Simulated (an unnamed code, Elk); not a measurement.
# HfS2 (model structure): what the settings do to the optical spectrum

Aim: to see which settings the spectrum of HfS2 (model structure) depends on. The cell was made here by substitution or stacking, whether or not such a phase is known. The cell is first relaxed with the unnamed code.

Main program and level: Elk 11.2.3 (patched build); DFT, PBE, all-electron APW+lo, Dirac cores, scalar-relativistic bands, independent-particle optical response without local fields.

Most raw output is cut from this account.

## Step 1: Starting point

The cell holds 3 atoms: 1 Hf and 2 S. Its edges and angles: a = 3.549 Å, b = 3.549 Å, c = 29.615 Å, α = 90.0°, β = 90.0°, γ = 60.0°. All Ti replaced by Hf in a single layer of TiS2. Vacuum lies along c. The height across the vacuum is the one that the program set for its solve, not the one typed.

## Step 2: Relaxation

The structure was built or cut out here, so it is relaxed before any spectrum is computed.

This step: DFT, PBE, plane-wave PAW, default files, scalar-relativistic, relaxation (unnamed code).

Contents of input.yaml:

```yaml
crystal:
  lattice:
    - [3.5494547569, 1.8e-09, 0.0]
    - [1.77486281, 3.0738397936, 0.0]
    - [0.0, 0.0, 18.80506101]
  atoms:
    - { symbol: Hf, position: [0.0, 0.0, 0.50008804] }
    - { symbol: S, position: [0.33278501, 0.33278501, 0.57730387] }
    - { symbol: S, position: [0.66604039, 0.66604039, 0.42269613] }
  periodic: [true, true, false]
kpoints:
  mp_grid: { grid: [7, 7, 1] }
scf:
  occupations: { method: fermi_dirac, width: 0.05 }
hamiltonian:
  xc: pbe
output:
  forces: true
  stress: true
relax:
  f_tol: 0.02
  max_steps: 50
  cell: {}
```

On the command line:

```bash
> dft run input.yaml --threads 4 --pin off --max-ram 8192MiB --backend cpu --events-out ev --progress --plain --runs-dir out
```

It took 15 s on 4 threads of Arm Neoverse V2, shared host; peak memory 0.66 GiB.

With the open boundary the program solves in a cell lengthened to 29.6 Å along the normal; volumes below are of that cell.

Relaxation path:

```
step  energy less that of the first step (eV)  largest force component (eV/Å)  volume (Å³)
   1                                   0.0000                          0.5073       323.11
   2                                  -0.0725                          0.2185       341.36
   3                                  -0.0741                          0.1222       345.08
   4                                  -0.0766                          0.0078       342.40
  5*                                  -0.0772                          0.0075       342.40
```

Relaxation steps marked * repeat the geometry before them on a plane-wave basis chosen anew for their cell, so energy and pressure can jump there.

Forces are held to the 2 operations that the run works with; a distortion that breaks them can't arise in this run.

```
cell as run  before  after  change
      a (Å)   3.549  3.654  +2.9 %
      b (Å)   3.549  3.654  +2.9 %
```

Final coordinates:

```xyz
3
Lattice="3.6538 -0.0001 0.0000 1.8270 3.1643 0.0000 0.0000 0.0000 29.6148" Properties=species:S:1:pos:R:3
Hf   -0.0018   -0.0011    9.4031
S     1.8246    1.0534   10.8475
S     3.6516    2.1081    7.9586
```

The relaxation ends with a largest force component of 0.0075 eV/Å.

## Step 3: Ground state

First the ground state: is it a metal or has it a gap?

This step: DFT, PBE, all-electron APW+lo, Dirac cores, scalar-relativistic bands, ground state (Elk 11.2.3 (patched build)).

The cell differs from the one that the last finished run ended in (c 29.615 → 18.805 Å).

Contents of elk.in:

```
tasks
  0
  120

xctype
  20

nempty
  30

lorbcnd
  .true.

rgkmax
  7.0

swidth
  0.0018375

maxscl
  100

epsengy
  1e-05

sppath
  './'

avec
  6.904740849594 -0.000152105698 0.000000000000
  3.452502152196 5.979604929448 0.000000000000
  0.000000000000 0.000000000000 35.536415065778

atoms
  2
  'Hf.in'
  1
  0.999665981400 0.999665981400 0.500000000000   0.000 0.000 0.000
  'S.in'
  2
  0.332999314733 0.332999314733 0.576812532700   0.000 0.000 0.000
  0.666332648067 0.666332648067 0.423187467300   0.000 0.000 0.000

ngridk
  18 18 1
```

On the command line:

```bash
> OMP_NUM_THREADS=4 elk
```

Read-outs, printed or worked out from the files:

```
total energy           : -15896 Ha
Fermi energy           : -2.399 eV
DOS at the Fermi level : 2.61e-6 states/eV/cell
gap on the k-mesh      : 1.315 eV
direct gap on the mesh : 2.082 eV
```

There is a gap, 1.32 eV on this mesh (points off the mesh can give less), so no carriers' term is needed.

## Step 4: Independent particles

The spectrum is a sum over vertical transitions between filled and empty bands at the fixed density, so many empty bands are needed.

This step: DFT, PBE, all-electron APW+lo, Dirac cores, scalar-relativistic bands, independent-particle optical response without local fields (Elk 11.2.3 (patched build)).

Edit elk.in of step 3 so:

```diff
@@ -1,4 +1,7 @@
 tasks
-  0
-  120
+  121
+
+optcomp
+  1 1
+  3 3
 
@@ -17,9 +20,7 @@
 swidth
-  0.0018375
+  0.0036749
 
-maxscl
-  100
-
-epsengy
-  1e-05
+wplot
+  400 100 0
+  0.0 0.55124
```

On the command line:

```bash
> OMP_NUM_THREADS=4 elk
```

Read-outs, printed or worked out from the files:

* static polarisability along x: 4.494 Å
* strongest absorbance peak: 6.126 eV
* peak absorbance: 16.47 %

The absorbance of the free sheet, E ∥ x has structure finer than the step of the table below, so its rows give means over 0.5 eV, whole bins alone (the curve runs from 0 to 15.0 eV). Peaks (eV: height): 2.77: 15.5, 3.41: 7.16, 5.36: 14.7, 6.11: 16.4, 9.79: 11.4, 13.20: 8.26.

Values under the direct gap are tails of Lorentzian lines. Table of absorbance of the free sheet, E ∥ x by photon energy; means over each step:

```
photon energy (eV)  absorbance of the free sheet, E ∥ x (%)
               0.5                                   0.0155
               1.0                                   0.0749
               1.5                                    0.291
               2.0                                     2.50
               2.5                                     12.9
               3.0                                     8.62
               3.5                                     5.09
               4.0                                     3.78
               4.5                                     5.46
               5.0                                     7.32
               5.5                                     14.1
               6.0                                     14.4
               6.5                                     14.5
               7.0                                     13.7
               7.5                                     10.8
               8.0                                     9.94
               8.5                                     9.56
               9.0                                     10.1
               9.5                                     9.40
              10.0                                     10.2
              10.5                                     7.78
              11.0                                     6.42
              11.5                                     6.14
              12.0                                     6.78
              12.5                                     6.99
              13.0                                     7.25
              13.5                                     7.17
              14.0                                     6.48
              14.5                                     5.54
```

## Step 5: RPA with local fields

Local fields let the induced charge screen the field inside the cell, which as a rule lowers ε, most along directions where the density is uneven.

This step: DFT, PBE, all-electron APW+lo, Dirac cores, scalar-relativistic bands, RPA, optical limit (Elk 11.2.3 (patched build)).

Edit elk.in of step 4 so:

```diff
@@ -1,3 +1,9 @@
 tasks
-  121
+  320
+
+fxctype
+  1
+
+gmaxrf
+  2.2
```

On the command line:

```bash
> OMP_NUM_THREADS=4 elk
```

The run was cut off at its time limit.

## Step 6: Loss at finite momentum

At finite momentum transfer the loss function −Im 1/ε shows plasmons and single-particle transitions.

This step: DFT, PBE, all-electron APW+lo, Dirac cores, scalar-relativistic bands, RPA, finite momentum transfer (Elk 11.2.3 (patched build)).

Edit elk.in of step 5 so:

```diff
@@ -9,5 +9,4 @@
 
-optcomp
-  1 1
-  3 3
+vecql
+  0.222222222222 0.000000000000 0.000000000000
 
@@ -30,3 +29,3 @@
   400 100 0
-  0.0 0.55124
+  0.0 1.10248
```

On the command line:

```bash
> OMP_NUM_THREADS=4 elk
```

The run was cut off at its time limit.

## Step 7: What came out

```yaml
static_polarisability_along_x: 4.49 Å
strongest_absorbance_peak: 6.13 eV
peak_absorbance: 16.5 %
```

What this shows: In the base run the highest peak of the absorbance is 16.5 % of normally incident light, at 6.13 eV (E ∥ x, up to 15 eV). Excitons and phonon-assisted transitions are missing, and so are local fields; PBE gaps are as a rule too small, which pulls the onset down and the polarisability up. Spin-orbit coupling is left out although heavy atoms are present. The sum runs over mesh points, so small or evenly spaced maxima can still be ripples of the mesh. In the base run the cell is 18.8 Å high, and the in-plane polarisability is (ε − 1) times that height over 4π; a run in another cell uses its own height. Besides steps told in other documents, this task had 3 steps that ran out of time; those not told in a step above aren't shown.

[Machine, clock and banner lines and Python warnings are left out of the logs.]

[Logs are printed without paths, hosts, clocks, repeated set-up lines and the standing remarks that a program may print on its own settings, such as how far it seeks lower states.]

[Hosts, paths, dates, database ids (printed as entryN), source tags and the programs' standing remarks are cut or masked in the printed files.]
